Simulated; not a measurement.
# WSeS (model structure): what the settings do to the optical spectrum

Aim: to see which settings the spectrum of WSeS (model structure) depends on, and what each costs. The structure is a model built here, which may or may not match a known phase.

Main program and level: unnamed code; DFT, PBE, plane-wave PAW, default files, scalar-relativistic, independent-particle optical response without local fields.

Most raw output is cut from this account.

In doubt: masses and optical values from hybrid runs of this build are listed as unsure, which bears on optical spectra.

### 1. Set-up

The cell holds 3 atoms: 1 W, 1 Se and 1 S. Cell: a = 3.273 Å, b = 3.273 Å, c = 30.288 Å, α = 90.0°, β = 90.0°, γ = 60.0°. The S of the upper face replaced by Se in a single layer of WS2. Vacuum lies along c. The height across the vacuum is the one that the program set for its solve, not the one typed.

### 2. Relaxation

Spectra hang on bond lengths, so the cell is first brought to its minimum.

This step: DFT, PBE, plane-wave PAW, default files, scalar-relativistic, relaxation.

input.yaml

```yaml
crystal:
  lattice:
    - [3.27260484, 0.0, 0.0]
    - [1.63630242, 2.83415893, 0.0]
    - [0.0, 0.0, 19.130357]
  atoms:
    - { symbol: W, position: [0.33333333, 0.33333333, 0.4989817] }
    - { symbol: Se, position: [0.0, 0.0, 0.58478563] }
    - { symbol: S, position: [0.0, 0.0, 0.41521437] }
  periodic: [true, true, false]
kpoints:
  mp_grid: { grid: [9, 9, 1] }
scf:
  occupations: { method: fermi_dirac, width: 0.05 }
hamiltonian:
  xc: pbe
  pseudopotentials: { kind: paw }
output:
  forces: true
  stress: true
relax:
  f_tol: 0.02
  max_steps: 50
  cell: {}
```

Command:

```sh
> dft run input.yaml --threads 4 --pin off --max-ram 8192MiB --backend cpu --events-out ev --progress --plain --runs-dir out
```

The job ended after 7.1 s (4 threads of AMD EPYC 7R13 (Zen 3), shared host; peak memory 0.64 GiB; 25 s of CPU time).

With the open boundary the program solves in a cell lengthened to 30.3 Å along the normal; volumes below are of that cell.

Relaxation path:

```csv
step,energy less that of the first step (eV),largest force component (eV/Å),volume (Å³)
1,0.0000,1.9869,280.92
2,-0.0439,1.2102,276.93
3,-0.0715,0.0499,278.03
4,-0.0716,0.0072,277.44
5*,-0.0715,0.0071,277.44
```

Relaxation steps marked * repeat the geometry before them on a plane-wave basis chosen anew for their cell, so energy and pressure can jump there.

The run keeps the 6 symmetry operations that it works with, so distortions that break them were not tested.

```csv
cell as run,before,after,change
a (Å),3.273,3.252,-0.6 %
b (Å),3.273,3.252,-0.6 %
```

The atoms that moved most (Å, along periodic axes as changes of fractional coordinates times the final cell, across vacuum about the mean position):

```csv
atom,dx,dy,dz,length
W1,0.000,0.000,-0.046,0.046
Se2,0.000,0.000,0.026,0.026
S3,0.000,0.000,0.020,0.020
```

The relaxed structure:

```xyz
3
Lattice="3.2523 0.0000 0.0000 1.6261 2.8165 0.0000 0.0000 0.0000 30.2879" Properties=species:S:1:pos:R:3
W     1.6261    0.9388    9.5002
Se    0.0000    0.0000   11.2130
S     0.0000    0.0000    7.9628
```

The relaxation ends with a largest force component of 0.0071 eV/Å.

### 3. Spectrum

The spectrum is a sum over vertical transitions between filled and empty bands at the fixed density, so many empty bands are needed.

This step: DFT, PBE, plane-wave PAW, default files, scalar-relativistic, independent-particle optical response without local fields.

input.yaml

```yaml
crystal:
  lattice:
    - [3.2522701324, 0.0, 0.0]
    - [1.6261350662, 2.8165485546, 0.0]
    - [0.0, 0.0, 30.2879174815]
  atoms:
    - { symbol: W, position: [0.3333333333, 0.3333333333, 0.3136624717] }
    - { symbol: Se, position: [0.0, 0.0, 0.3702151274] }
    - { symbol: S, position: [0.0, 0.0, 0.2629043999] }
  periodic: [true, true, false]
kpoints:
  mp_grid: { grid: [9, 9, 1] }
scf:
  occupations: { method: fixed }
hamiltonian:
  xc: pbe
  pseudopotentials: { kind: paw }
output:
  optics:
    e_range: [0, 15]
    de: 0.05
    sigma: 0.1
    nscf_kmesh: { grid: [18, 18, 1] }
    bands: { spectra_wanted_up_to: 15 }
```

It took 42 s on 4 threads; peak memory 1.5 GiB.

Numbers from this step:

```
static polarisability along x                         : 7.147 Å
onset (0.5 % absorbance, or the direct gap if higher) : 1.698 eV
strongest absorbance peak                             : 4.019 eV
peak absorbance                                       : 20.61 %
least direct gap on the mesh                          : 1.698 eV
bands summed                                          : 69
spectra valid up to                                   : 21.86 eV
program's estimate of the k-sum error in Im epsilon   : 0.11 %
electrons in the f-sum                                : 22.38
```

The absorbance of the free sheet, E ∥ x or y has structure finer than the step of the table below, so its rows give means over 0.5 eV, whole bins alone (the curve runs from 0 to 15 eV). Peaks (eV: height): 3.05: 20.4, 4.00: 20.6, 5.35: 17.9, 6.40: 18.9, 7.05: 18.1, 8.20: 11.2, 10.90: 14.9.

Absorbance of the free sheet, E ∥ x or y against photon energy; means over each step:

```csv
photon energy (eV),"absorbance of the free sheet, E ∥ x or y (%)"
1.0,0
1.5,0.555
2.0,4.24
2.5,11.8
3.0,17.3
3.5,14.8
4.0,18.5
4.5,16.5
5.0,13.8
5.5,16.6
6.0,15.0
6.5,16.3
7.0,14.9
7.5,8.64
8.0,10.5
8.5,9.12
9.0,9.97
9.5,11.5
10.0,12.2
10.5,13.2
11.0,13.8
11.5,11.7
12.0,10.5
12.5,10.8
13.0,9.41
13.5,7.84
14.0,7.86
14.5,7.33
```

### 4. Hybrid HSE06

A hybrid functional mixes in exact exchange, which opens the gap towards quasiparticle values at a higher cost.

This step: DFT, HSE06, plane-wave PAW, default files, scalar-relativistic, independent-particle optical response without local fields.

Changes to input.yaml since step 3:

```diff
@@ -11,7 +11,8 @@
 kpoints:
-  mp_grid: { grid: [9, 9, 1] }
+  mp_grid: { grid: [5, 5, 1] }
 scf:
   occupations: { method: fixed }
+  n_extra_bands: 16
 hamiltonian:
-  xc: pbe
+  xc: hse06
   pseudopotentials: { kind: paw }
@@ -21,4 +22,4 @@
     de: 0.05
-    sigma: 0.1
-    nscf_kmesh: { grid: [18, 18, 1] }
-    bands: { spectra_wanted_up_to: 15 }
+    sigma: 0.15
+    nscf_kmesh: { grid: [9, 9, 1] }
+    bands: scf
```

Run time: 7.8 min. Hardware: 4 threads; peak memory 2.8 GiB; 28 min of CPU time.

Numbers from this step:

| Item | Value |
| --- | --- |
| static polarisability along x | 5.495 Å |
| least direct gap on the mesh | 2.157 eV |
| bands summed | 34 |
| spectra valid up to | 7.794 eV |
| electrons in the f-sum | 20.83 |

The sum runs over mesh points 0.25 Å⁻¹ apart with no interpolation, so peaks are partly noise of the mesh and static values carry its error.

The runs together. The absorbance of the free sheet by photon energy; read off at these points:

```csv
photon energy (eV),base run (%),hybrid HSE06 (%)
1.250,0,0
1.500,0.0105,0
1.750,3.42,0.00363
2.000,4.28,2.13
2.250,4.39,4.75
2.500,13.8,0.0435
2.750,16.4,0.325
3.000,19.2,14.6
3.050,20.4,16.8
3.250,16.0,14.8
3.500,16.3,13.4
3.750,13.9,22.7
4.000,20.6,9.40
4.250,17.5,14.7
4.500,17.4,17.9
4.750,13.7,17.8
5.000,12.6,14.7
5.250,17.2,12.5
5.350,17.9,13.6
5.500,15.8,24.0
5.550,15.6,24.3
5.750,16.0,13.3
6.000,15.3,15.1
6.250,15.0,11.5
6.400,18.9,15.7
6.500,17.4,20.0
6.600,14.9,23.0
6.750,13.8,16.4
7.000,17.7,10.8
7.050,18.1,12.7
7.250,9.64,18.5
7.500,8.31,19.9
7.750,9.91,13.7
8.000,10.4,-
8.250,11.1,-
8.500,8.58,-
8.750,8.45,-
9.000,9.50,-
9.250,11.4,-
9.500,11.5,-
9.750,11.9,-
10.000,12.2,-
10.250,12.4,-
10.500,13.1,-
10.750,14.5,-
11.000,14.3,-
11.250,12.5,-
11.500,11.3,-
11.750,11.6,-
12.000,10.0,-
12.250,10.3,-
12.500,11.3,-
12.750,10.1,-
13.000,9.63,-
13.250,8.12,-
13.500,8.26,-
13.750,7.05,-
14.000,7.56,-
14.250,8.49,-
14.500,7.19,-
14.750,6.48,-
15.000,6.29,-
```

The static polarisability goes from 7.15 to 5.49 Å and the least direct gap goes from 1.70 to 2.16 eV, at 11 times the base run's time. The lines are 0.15 eV wide here and 0.1 eV there, which moves peaks by itself. Part of this change is the error of a sum at mesh points without interpolation, not the method.

### 5. Functional LDA

Another local or semilocal functional on the same cell shows how much of the result is the choice of functional.

This step: DFT, LDA, plane-wave PAW, default files, scalar-relativistic, independent-particle optical response without local fields.

Changes to input.yaml since step 4:

```diff
@@ -11,8 +11,7 @@
 kpoints:
-  mp_grid: { grid: [5, 5, 1] }
+  mp_grid: { grid: [9, 9, 1] }
 scf:
   occupations: { method: fixed }
-  n_extra_bands: 16
 hamiltonian:
-  xc: hse06
+  xc: lda
   pseudopotentials: { kind: paw }
@@ -22,4 +21,4 @@
     de: 0.05
-    sigma: 0.15
-    nscf_kmesh: { grid: [9, 9, 1] }
-    bands: scf
+    sigma: 0.1
+    nscf_kmesh: { grid: [18, 18, 1] }
+    bands: { spectra_wanted_up_to: 15 }
```

It took 42 s on 4 threads; peak memory 1.5 GiB; 2.7 min of CPU time.

This step gave:

```
static polarisability along x                         : 7.319 Å
onset (0.5 % absorbance, or the direct gap if higher) : 1.681 eV
strongest absorbance peak                             : 3.063 eV
peak absorbance                                       : 20.99 %
least direct gap on the mesh                          : 1.681 eV
bands summed                                          : 68
spectra valid up to                                   : 21.62 eV
program's estimate of the k-sum error in Im epsilon   : 0.1 %
electrons in the f-sum                                : 22.32
```

The absorbance of the free sheet has structure finer than the step of the table below, so its rows give means over 0.5 eV, whole bins alone (the curve runs from 0 to 15 eV). Peaks (eV: height): base run 3.05: 20.4, 4.00: 20.6, 5.35: 17.9, 6.40: 18.9, 7.05: 18.1, 8.20: 11.2, 10.90: 14.9; functional LDA 3.05: 20.9, 3.95: 20.2, 5.25: 18.5, 6.35: 18.8, 6.95: 18.1, 8.25: 11.5, 10.90: 14.8.

The runs together. Table of absorbance of the free sheet by photon energy; means over each step:

```csv
photon energy (eV),base run (%),functional LDA (%)
1.0,0,0
1.5,0.555,0.671
2.0,4.24,4.25
2.5,11.8,12.2
3.0,17.3,17.8
3.5,14.8,15.5
4.0,18.5,18.6
4.5,16.5,16.5
5.0,13.8,14.5
5.5,16.6,16.5
6.0,15.0,15.2
6.5,16.3,16.0
7.0,14.9,13.9
7.5,8.64,9.10
8.0,10.5,10.5
8.5,9.12,8.95
9.0,9.97,10.4
9.5,11.5,11.7
10.0,12.2,11.6
10.5,13.2,13.4
11.0,13.8,13.2
11.5,11.7,11.3
12.0,10.5,9.97
12.5,10.8,10.6
13.0,9.41,9.13
13.5,7.84,7.56
14.0,7.86,7.67
14.5,7.33,7.15
```

The static polarisability goes from 7.15 to 7.32 Å, the least direct gap goes from 1.70 to 1.68 eV, the onset goes from 1.70 to 1.68 eV and the strongest peak goes from 4.02 to 3.06 eV, at about the same cost.

### 6. Runs side by side

Times are for 4 threads of AMD EPYC 7R13 (Zen 3), shared host. The series side by side:

```csv
no.,run,static polarisability along x (Å),least direct gap on the mesh (eV),time,memory (GiB)
1,spectrum,7.147,1.698,42 s,1.5
2,hybrid HSE06 (k not converged),5.495,2.157,7.8 min,2.8
3,functional LDA,7.319,1.681,42 s,1.5
```

### 7. Results

| Item | Value |
| --- | --- |
| static polarisability along x | 7.15 Å |
| onset (0.5 % absorbance, or the direct gap if higher) | 1.70 eV |
| strongest absorbance peak | 4.02 eV |
| peak absorbance | 20.6 % |

What this shows: The static polarisability moves most in “hybrid HSE06” (-23 %, partly through the sum over k) and “functional LDA” (+2 %). Lines 0.1 eV wide carry a tail of absorption under the direct gap, past the threshold already at 1.61 eV. Across the runs of step 6 the static polarisability along x runs from 5.49 Å (hybrid HSE06 (k not converged)) to 7.32 Å (functional LDA), while the wall time spans a factor of 11. Excitons and phonon-assisted transitions are missing, and so are local fields; PBE gaps are as a rule too small, which pulls the onset down and the polarisability up. In the base run ε includes the program's bounded estimate of what the bands above those summed add. Spin-orbit coupling is left out although heavy atoms are present. In the base run the cell is 30.3 Å high, and the in-plane polarisability is (ε − 1) times that height over 4π; a run in another cell uses its own height.

[Logs are printed without paths, hosts, clocks, repeated set-up lines and the standing remarks that a program may print on its own settings, such as how far it seeks lower states.]

[Hosts, paths, dates, database ids (printed as entryN), source tags and the programs' standing remarks are cut or masked in the printed files.]
